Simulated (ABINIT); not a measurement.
**Te2W (P6_3/mmc): G0W0 in ABINIT against the plane-wave cutoff**

Aim: move the plane-wave cutoff of a G0W0 run on Te2W (P6_3/mmc) over a wide range.

Main program and level: ABINIT 10.8.3; PBEsol and many-body steps on it, plane waves.

## Step 1: The structure

It takes space group P6_3/mmc (No. 194, hexagonal). Conventional cell: a = 3.562 Å, b = 3.562 Å, c = 14.847 Å, α = 90.00°, β = 90.00°, γ = 120.00°. Nearest to Te lie 3 W at 2.73 Å. Nearest to W lie 6 Te at 2.73 Å. Farther neighbours and most contacts between anions are not listed.

Coordinates:

```cif
data_structure
_symmetry_space_group_name_H-M 'P 1'
_symmetry_Int_Tables_number 1
_cell_length_a 3.5615
_cell_length_b 3.5615
_cell_length_c 14.8472
_cell_angle_alpha 90.000
_cell_angle_beta 90.000
_cell_angle_gamma 120.000
_cell_volume 163.10
loop_
_atom_site_label
_atom_site_type_symbol
_atom_site_fract_x
_atom_site_fract_y
_atom_site_fract_z
_atom_site_occupancy
Te1 Te 0.33333 0.66667 0.87082 1
Te2 Te 0.66667 0.33333 0.12918 1
Te3 Te 0.66667 0.33333 0.37082 1
Te4 Te 0.33333 0.66667 0.62918 1
W5 W 0.33333 0.66667 0.25000 1
W6 W 0.66667 0.33333 0.75000 1
```

The cell and positions are those that the Materials Project relaxed with its own functionals (PBE, PBE+U or r2SCAN), kept fixed. Spin-orbit coupling is left out unless a step names it.

## Step 2: Empty states on the mesh, 3×3×1 mesh, 456 bands

This step: ABINIT 10.8.3; DFT, PBEsol, plane waves, norm-conserving pseudopotentials.

The sums over transitions need many empty states on a uniform mesh; this step solves for them.

Input file run.abi:

```
acell 3*1.0 Angstrom
rprim 
  3.561546647824 -0.000000000006 0.000000000000
  -1.780773323907 3.084389873782 0.000000000000
  0.000000000000 0.000000000000 14.847225700000
ntypat 2
znucl 52 74
natom 6
typat 1 1 1 1 2 2
xred 
  0.333333333333 0.666666666667 0.870815100000
  0.666666666667 0.333333333333 0.129184900000
  0.666666666667 0.333333333333 0.370815100000
  0.333333333333 0.666666666667 0.629184900000
  0.333333333333 0.666666666667 0.250000000000
  0.666666666667 0.333333333333 0.750000000000
pp_dirpath "pseudos"
pseudos "Te.upf, W.upf"
ecut 34
ngkpt 3 3 1
nshiftk 1
shiftk 0 0 0
kptopt 1
chksymbreak 0
iscf -2
irdden 1
istwfk *1
nband 456
nbdbuf 40
tolwfr 1e-09
nstep 60
prtvol 0
indata_prefix "in"
outdata_prefix "out"
tmpdata_prefix "tmp"
```

Started as:

```console
$ OMP_NUM_THREADS=1 mpirun -n 3 abinit run.abi > log
```

Numbers of over 12 decimals in the logs are rounded to 6 here.

The log of the run:

```text
.Version 10.8.3 of ABINIT. v10.8.2 released Aug 2026.

 Symmetries : space group P6_3/m m c (#194); Bravais hP (primitive hexag.)
[... echo of the input left out ...]
== DATASET  1 ==================================================================
-   mpi_nproc: 3, omp_nthreads: 1 (-1 if OMP is not activated)

--- !DatasetInfo
iteration_state: {dtset: 1, }
dimensions: {natom: 6, nkpt: 3, mband: 456, nsppol: 1, nspinor: 1, nspden: 1, mpw: 10443, }
cutoff_energies: {ecut:  34.0, pawecutdg:  -1.0, }
[...]
3.82079    3.84010    3.85477    3.85482    3.85618    3.87150    3.87471    3.88087
   3.88161    3.88295    3.88586    3.88861    3.90588    3.90755    3.91185    3.92267
 prteigrs : prtvol=0 or 1, do not print more k-points.

== END DATASET(S) ==============================================================
================================================================================

 -outvars: echo values of variables after computation  --------
            nband         456
             nkpt           3
          spgroup         194
 [... the other variables as echoed above ...]

 Calculation completed.
```

Wall time 5.6 min (3 MPI ranks of AMD EPYC 9R45, shared host); peak memory 0.58 GiB.

This step gave:

* gap: 0.9399 eV
* k of the valence top: 0.3333, 0.3333, 0
* k of the conduction bottom: 0.3333, 0.3333, 0
* least direct gap: 0.9399 eV
* k points computed: 3
* lowest point of the top converged band, above the valence top: 89.1187 eV

On this mesh the gap is 0.940 eV.

The density comes from a self-consistent run that is not shown.

## Step 3: Empty states on the mesh, 3×3×1 mesh, 147 bands

run.abi: that of step 2 with these lines changed.

```diff
@@ -18,3 +18,3 @@
 pseudos "Te.upf, W.upf"
-ecut 34
+ecut 20
 ngkpt 3 3 1
@@ -24,10 +24,10 @@
 chksymbreak 0
-iscf -2
 irdden 1
 istwfk *1
-nband 456
-nbdbuf 40
-tolwfr 1e-09
-nstep 60
+nband 147
 prtvol 0
+optdriver 6
+gwr_task "HDIAGO"
+paral_kgb 0
+occopt 1
 indata_prefix "in"
```

Started as:

```console
$ OMP_NUM_THREADS=1 mpirun -n 4 abinit run.abi > log
```

The log of the run:

```text
[banner, memory and clock lines left out]
.Version 10.8.3 of ABINIT. v10.8.2 released Aug 2026.

 Symmetries : space group P6_3/m m c (#194); Bravais hP (primitive hexag.)
[... echo of the input left out ...]
== DATASET  1 ==================================================================
-   mpi_nproc: 4, omp_nthreads: 1 (-1 if OMP is not activated)

--- !DatasetInfo
iteration_state: {dtset: 1, }
dimensions: {natom: 6, nkpt: 3, mband: 147, nsppol: 1, nspinor: 1, nspden: 1, mpw: 4701, }
cutoff_energies: {ecut:  20.0, pawecutdg:  -1.0, }
[...]
Integrated=    9.2000E+01

 === KS gaps after direct diagonalization ===
 Direct band gap semiconductor
 Fundamental gap:     0.953 (eV)
   VBM:     7.350 (eV) at k: [ 3.3333E-01,  3.3333E-01,  0.0000E+00]
   CBM:     8.304 (eV) at k: [ 3.3333E-01,  3.3333E-01,  0.0000E+00]
 Direct gap:         0.953 (eV) at k: [ 3.3333E-01,  3.3333E-01,  0.0000E+00]

== END DATASET(S) ==============================================================

 -outvars: echo values of variables after computation  --------
           etotal      0.0000000000E+00
            nband         147
             nkpt           3
          spgroup         194
 [... the other variables as echoed above ...]

 Calculation completed.
```

It took 32 s on 4 MPI ranks; peak memory 4.5 GiB; 2.1 min of CPU time.

Numbers from this step:

| Property | Result |
| --- | --- |
| gap | 0.9532 eV |
| k of the valence top | 0.3333, 0.3333, 0 |
| k of the conduction bottom | 0.3333, 0.3333, 0 |
| least direct gap | 0.9532 eV |
| k points computed | 3 |
| lowest point of the top converged band, above the valence top | 32.61 eV |

On this mesh the gap is 0.953 eV.

## Step 4: Empty states on the mesh, 3×3×1 mesh, 151 bands

run.abi: that of step 3 with these lines changed.

```diff
@@ -18,3 +18,3 @@
 pseudos "Te.upf, W.upf"
-ecut 20
+ecut 27
 ngkpt 3 3 1
@@ -24,10 +24,10 @@
 chksymbreak 0
+iscf -2
 irdden 1
 istwfk *1
-nband 147
+nband 151
+nbdbuf 12
+tolwfr 1e-09
+nstep 60
 prtvol 0
-optdriver 6
-gwr_task "HDIAGO"
-paral_kgb 0
-occopt 1
 indata_prefix "in"
```

Started as:

```console
$ OMP_NUM_THREADS=1 mpirun -n 3 abinit run.abi > log
```

The log of the run:

```text
.Version 10.8.3 of ABINIT. v10.8.2 released Aug 2026.

 Symmetries : space group P6_3/m m c (#194); Bravais hP (primitive hexag.)
[... echo of the input left out ...]
== DATASET  1 ==================================================================
-   mpi_nproc: 3, omp_nthreads: 1 (-1 if OMP is not activated)

--- !DatasetInfo
iteration_state: {dtset: 1, }
dimensions: {natom: 6, nkpt: 3, mband: 151, nsppol: 1, nspinor: 1, nspden: 1, mpw: 7404, }
cutoff_energies: {ecut:  27.0, pawecutdg:  -1.0, }
[...]
1.43602    1.43602    1.43954    1.44222    1.52343    1.54597    1.54716    1.54716
   1.55233    1.57446    1.57983    1.58309    1.59157    1.59157    1.59686    1.59686
   1.59875    1.59875    1.63266    1.63267    1.64624    1.64624    1.66028
 prteigrs : prtvol=0 or 1, do not print more k-points.

== END DATASET(S) ==============================================================
================================================================================

 -outvars: echo values of variables after computation  --------
            nband         151
             nkpt           3
          spgroup         194
 [... the other variables as echoed above ...]

 Calculation completed.
```

The job ended after 36 s (3 MPI ranks; peak memory 0.35 GiB; 1.8 min of CPU time).

Numbers from this step:

```
gap                                                           : 0.9404 eV
k of the valence top                                          : 0.3333, 0.3333, 0
k of the conduction bottom                                    : 0.3333, 0.3333, 0
least direct gap                                              : 0.9404 eV
k points computed                                             : 3
lowest point of the top converged band, above the valence top : 32.50 eV
```

On this mesh the gap is 0.940 eV.

## Step 5: Empty states on the mesh, 3×3×1 mesh, 151 bands

run.abi: that of step 4 with these lines changed.

```diff
@@ -18,3 +18,3 @@
 pseudos "Te.upf, W.upf"
-ecut 27
+ecut 42
 ngkpt 3 3 1
```

The log of the run:

```text
.Version 10.8.3 of ABINIT. v10.8.2 released Aug 2026.

 Symmetries : space group P6_3/m m c (#194); Bravais hP (primitive hexag.)
[... echo of the input left out ...]
== DATASET  1 ==================================================================
-   mpi_nproc: 3, omp_nthreads: 1 (-1 if OMP is not activated)

--- !DatasetInfo
iteration_state: {dtset: 1, }
dimensions: {natom: 6, nkpt: 3, mband: 151, nsppol: 1, nspinor: 1, nspden: 1, mpw: 14309, }
cutoff_energies: {ecut:  42.0, pawecutdg:  -1.0, }
[...]
1.43501    1.43501    1.43946    1.44214    1.52311    1.54485    1.54592    1.54592
   1.55100    1.57259    1.57793    1.58081    1.59057    1.59057    1.59582    1.59582
   1.59619    1.59619    1.63137    1.63139    1.64534    1.64549    1.66200
 prteigrs : prtvol=0 or 1, do not print more k-points.

== END DATASET(S) ==============================================================
================================================================================

 -outvars: echo values of variables after computation  --------
            nband         151
             nkpt           3
          spgroup         194
 [... the other variables as echoed above ...]

 Calculation completed.
```

The job ended after 82 s (3 MPI ranks; peak memory 0.44 GiB; 4.1 min of CPU time).

This step gave:

```yaml
gap: 0.9396 eV
k_of_the_valence_top: 0.3333, 0.3333, 0
k_of_the_conduction_bottom: 0.3333, 0.3333, 0
least_direct_gap: 0.9396 eV
k_points_computed: 3
lowest_point_of_the_top_converged_band_above_the_valence_top: 32.49 eV
```

On this mesh the gap is 0.940 eV.

## Step 6: Screening, 3×3×1 mesh, 139 bands, screening to 106.1 eV

The RPA dielectric matrix is built and inverted for each q.

This step: RPA screening on PBEsol, plane waves, norm-conserving pseudopotentials.

run.abi: that of step 5 with these lines changed.

```diff
@@ -18,3 +18,3 @@
 pseudos "Te.upf, W.upf"
-ecut 42
+ecut 20
 ngkpt 3 3 1
@@ -24,10 +24,11 @@
 chksymbreak 0
-iscf -2
-irdden 1
 istwfk *1
-nband 151
-nbdbuf 12
-tolwfr 1e-09
-nstep 60
-prtvol 0
+occopt 1
+irdwfk 1
+optdriver 3
+nband 139
+ecuteps 3.9
+inclvkb 2
+awtr 1
+symchi 1
 indata_prefix "in"
```

Started as:

```console
$ OMP_NUM_THREADS=1 mpirun -n 4 abinit run.abi > log
```

The log of the run:

```text
.Version 10.8.3 of ABINIT. v10.8.2 released Aug 2026.

 Symmetries : space group P6_3/m m c (#194); Bravais hP (primitive hexag.)
[... echo of the input left out ...]
== DATASET  1 ==================================================================
-   mpi_nproc: 4, omp_nthreads: 1 (-1 if OMP is not activated)

--- !DatasetInfo
iteration_state: {dtset: 1, }
dimensions: {natom: 6, nkpt: 3, mband: 139, nsppol: 1, nspinor: 1, nspden: 1, mpw: 4701, }
cutoff_energies: {ecut:  20.0, pawecutdg:  -1.0, }
electrons: {nelect:   9.20000000E+01, charge:   0.00000000E+00, occopt:   1.00000000E+00, tsmear:   1.00000000E-02, }

 SCREENING: Calculation of the susceptibility and dielectric matrices

 Based on a program developped by R.W. Godby, V. Olevano, G. Onida, and L. Reining.
 Incorporated in ABINIT by V. Olevano, G.-M. Rignanese, and M. Torrent.
.Using double precision arithmetic ; gwpc =  8

[... cell and pseudopotentials left out ...]
--------------------------------------------------------------------------------

 ==== K-mesh for the wavefunctions ====
 Number of points in the irreducible wedge :     3
[... list of points left out ...]
 Together with 24 symmetry operations and time-reversal symmetry
 yields     9 points in the full Brillouin Zone.

 ==== Q-mesh for the screening function ====
 Number of points in the irreducible wedge :     3
[... list of points left out ...]
 Together with 24 symmetry operations and time-reversal symmetry
 yields     9 points in the full Brillouin Zone.

 setmesh: FFT mesh size selected  =    20x   20x   90
          total number of points  =        36000

 vcoul_init : cutoff-mode = AUXILIARY_FUNCTION
 q-points for optical limit:   1
     1)      0.000010    0.000020    0.000030

- screening: taking advantage of time-reversal symmetry
- Maximum band index for partially occupied states nbvw = 46
- Remaining bands to be divided among processors   nbcw = 93
- Number of bands treated by each node ~23

 Number of electrons calculated from density =   92.0000; Expected =   92.0000
 average of density, n =  0.083587
 r_s =    1.4188
 omega_plasma =   27.8885 [eV]

 calculating chi0 at frequencies [eV] :
  1    0.000000E+00    0.000000E+00
  2    0.000000E+00    2.788846E+01

--------------------------------------------------------------------------------
  q-point number  1        q = ( 0.000000, 0.000000, 0.000000) [r.l.u.]
--------------------------------------------------------------------------------
[... chi0 elements left out ...]
 For q-point:  0.000010 0.000020 0.000030
  dielectric constant =  26.6754
  dielectric constant without local fields =  30.8875

  Average fulfillment of the sum rule on Im[epsilon] for q-point    1 :     60.67  [%]
[... wings left out ...]
  q-point number  2        q = ( 0.333333, 0.000000, 0.000000) [r.l.u.]
--------------------------------------------------------------------------------
[... chi0 elements left out ...]
  Average fulfillment of the sum rule on Im[epsilon] for q-point    2 :     55.33  [%]

 [... 1 further q-points ...]
```

Wall time 16 s (4 MPI ranks); peak memory 0.99 GiB; 65 s of CPU time.

Numbers from this step:

| Property | Result |
| --- | --- |
| ε∞ with local fields, on this mesh, along the program's q direction | 26.68 |
| the same without local fields | 30.89 |
| plasma frequency | 27.89 eV |
| plane waves in the screening matrix | 367 |

Local fields lower ε∞ by 14 %. On a Γ-centred mesh this coarse the value itself is usually too large, while a short band sum pulls it down.

## Step 7: 20 Ha

This step: G0W0 on PBEsol, plane waves, norm-conserving pseudopotentials.

run.abi: that of step 6 with these lines changed.

```diff
@@ -27,8 +27,17 @@
 irdwfk 1
-optdriver 3
+optdriver 4
 nband 139
+gwcalctyp 0
+ecutsigx 20
+symsigma 1
+nkptgw 2
+kptgw 
+  0.3333333333 0.3333333333 0.0000000000
+  0.0000000000 0.0000000000 0.0000000000
+bdgw 
+  45 48
+  45 48
 ecuteps 3.9
-inclvkb 2
-awtr 1
-symchi 1
+irdscr 1
+ppmodel 1
 indata_prefix "in"
```

The log of the run:

```text
.Version 10.8.3 of ABINIT. v10.8.2 released Aug 2026.

 Symmetries : space group P6_3/m m c (#194); Bravais hP (primitive hexag.)
[... echo of the input left out ...]
== DATASET  1 ==================================================================
-   mpi_nproc: 4, omp_nthreads: 1 (-1 if OMP is not activated)

--- !DatasetInfo
iteration_state: {dtset: 1, }
dimensions: {natom: 6, nkpt: 3, mband: 139, nsppol: 1, nspinor: 1, nspden: 1, mpw: 4701, }
cutoff_energies: {ecut:  20.0, pawecutdg:  -1.0, }
electrons: {nelect:   9.20000000E+01, charge:   0.00000000E+00, occopt:   1.00000000E+00, tsmear:   1.00000000E-02, }

 SIGMA: Calculation of the GW corrections

 Based on a program developped by R.W. Godby, V. Olevano, G. Onida, and L. Reining.
 Incorporated in ABINIT by V. Olevano, G.-M. Rignanese, and M. Torrent.
.Using double precision arithmetic ; gwpc =  8

[... cell and pseudopotentials left out ...]
--------------------------------------------------------------------------------

 ==== K-mesh for the wavefunctions ====
 Number of points in the irreducible wedge :     3
[... list of points left out ...]
 Together with 24 symmetry operations and time-reversal symmetry
 yields     9 points in the full Brillouin Zone.

 ==== Q-mesh for screening function ====
 Number of points in the irreducible wedge :     3
[... list of points left out ...]
 Together with 24 symmetry operations and time-reversal symmetry
 yields     9 points in the full Brillouin Zone.

 vcoul_init : cutoff-mode = AUXILIARY_FUNCTION
 q-points for optical limit:   1
     1)      0.000010    0.000020    0.000030
 setmesh: FFT mesh size selected  =    24x   24x  120
          total number of points  =        69120

 Number of electrons calculated from density =   92.0000; Expected =   92.0000
 average of density, n =  0.083587
 r_s =    1.4188
 omega_plasma =   27.8885 [eV]

 === KS Band Gaps ===
  >>>> For spin  1
   Minimum direct gap =   0.9532 [eV], located at k-point      :   0.3333  0.3333  0.0000
   Fundamental gap    =   0.9532 [eV], Top of valence bands at :   0.3333  0.3333  0.0000
                                       Bottom of conduction at :   0.3333  0.3333  0.0000
 SIGMA fundamental parameters:
 PLASMON POLE MODEL  1
 number of plane-waves for SigmaX                 4689
 number of plane-waves for SigmaC and W            367
 number of plane-waves for wavefunctions          4689
 number of bands                                   139
 number of independent spin polarizations            1
 number of spinorial components                      1
 number of k-points in IBZ                           3
 number of q-points in IBZ                           3
 number of symmetry operations                      24
 number of k-points in BZ                            9
 number of q-points in BZ                            9
 number of frequencies for dSigma/dE                 9
 frequency step for dSigma/dE [eV]                0.25
 number of omega for Sigma on real axis              0
 max omega for Sigma on real axis  [eV]           0.00
 zcut for avoiding poles [eV]                     0.10

 EPSILON^-1 parameters (SCR file):
 dimension of the eps^-1 matrix on file            367
 dimension of the eps^-1 matrix used               367
 number of plane-waves for wavefunctions          4689
 number of bands                                   139
 number of q-points in IBZ                           3
 number of frequencies                               2
 number of real frequencies                          1
 number of imag frequencies                          1

 matrix elements of self-energy operator (all in [eV])

 Perturbative Calculation

--- !SelfEnergy_ee
iteration_state: {dtset: 1, }
kpoint     : [   0.333,    0.333,    0.000, ]
spin       : 1
KS_gap     :    0.953
QP_gap     :    1.593
Delta_QP_KS:    0.640
data: !SigmaeeData |
     Band     E0 <VxcDFT>   SigX SigC(E0)      Z dSigC/dE  Sig(E)    E-E0       E
       45   7.201 -14.426 -15.448   1.502   0.777  -0.287 -14.053   0.373   7.574
       46   7.350 -14.909 -15.896   1.511   0.776  -0.288 -14.502   0.407   7.757
       47   8.304 -15.594 -10.660  -3.578   0.772  -0.295 -14.547   1.047   9.350
       48   8.304 -15.594 -10.660  -3.578   0.772  -0.295 -14.547   1.047   9.350

--- !SelfEnergy_ee
iteration_state: {dtset: 1, }
kpoint     : [   0.000,    0.000,    0.000, ]
spin       : 1
KS_gap     :    3.006
QP_gap     :    2.918
Delta_QP_KS:   -0.088
data: !SigmaeeData |
     Band     E0 <VxcDFT>   SigX SigC(E0)      Z dSigC/dE  Sig(E)    E-E0       E
       45   6.532 -13.840 -14.675   1.319   0.780  -0.283 -13.463   0.378   6.910
       46   7.291 -15.050 -15.612   1.147   0.779  -0.284 -14.595   0.455   7.746
       47  10.297 -14.061 -10.518  -3.080   0.794  -0.260 -13.694   0.367  10.664
       48  10.297 -14.061 -10.518  -3.080   0.794  -0.260 -13.694   0.367  10.664

== END DATASET(S) ==============================================================
================================================================================

 -outvars: echo values of variables after computation  --------
           etotal      0.0000000000E+00
            nband         139
             nkpt           3
          spgroup         194
 [... the other variables as echoed above ...]

 Calculation completed.
```

Run time: 7.3 s. Hardware: 4 MPI ranks; peak memory 0.75 GiB; 28 s of CPU time.

Numbers from this step:

```
G0W0 gap on the points computed              : 1.593 eV
starting gap on the mesh                     : 0.9532 eV
k of the valence top                         : 0.3333, 0.3333, 0
k of the conduction bottom                   : 0.3333, 0.3333, 0
Z at the valence top                         : 0.776
Z at the conduction bottom                   : 0.772
least direct G0W0 gap on the computed points : 1.593 eV
```

(Continued in part 2 of 2.)

[Paths, hosts, dates, memory and timing lines, banners, echoed tables and standing remarks are left out of the program output.]

[Logs are printed without paths, hosts, clocks, repeated set-up lines and the standing remarks that a program may print on its own settings, such as how far it seeks lower states.]

[Runs of the session that timed out or met a known fault of the program may be left out.]

[Hosts, paths, dates, database ids (printed as entryN), source tags and the programs' standing remarks are cut or masked in the printed files.]

[G0W0 gaps are taken among the corrected bands and points alone; a level outside them can change the order at an edge.]

[Where the unnamed code stands beside ABINIT at settings called matched, ABINIT's density can come from a denser mesh and the files from another edition; pairs whose starting gaps differed by over 0.03 eV were left out, so agreement reads better than it is.]
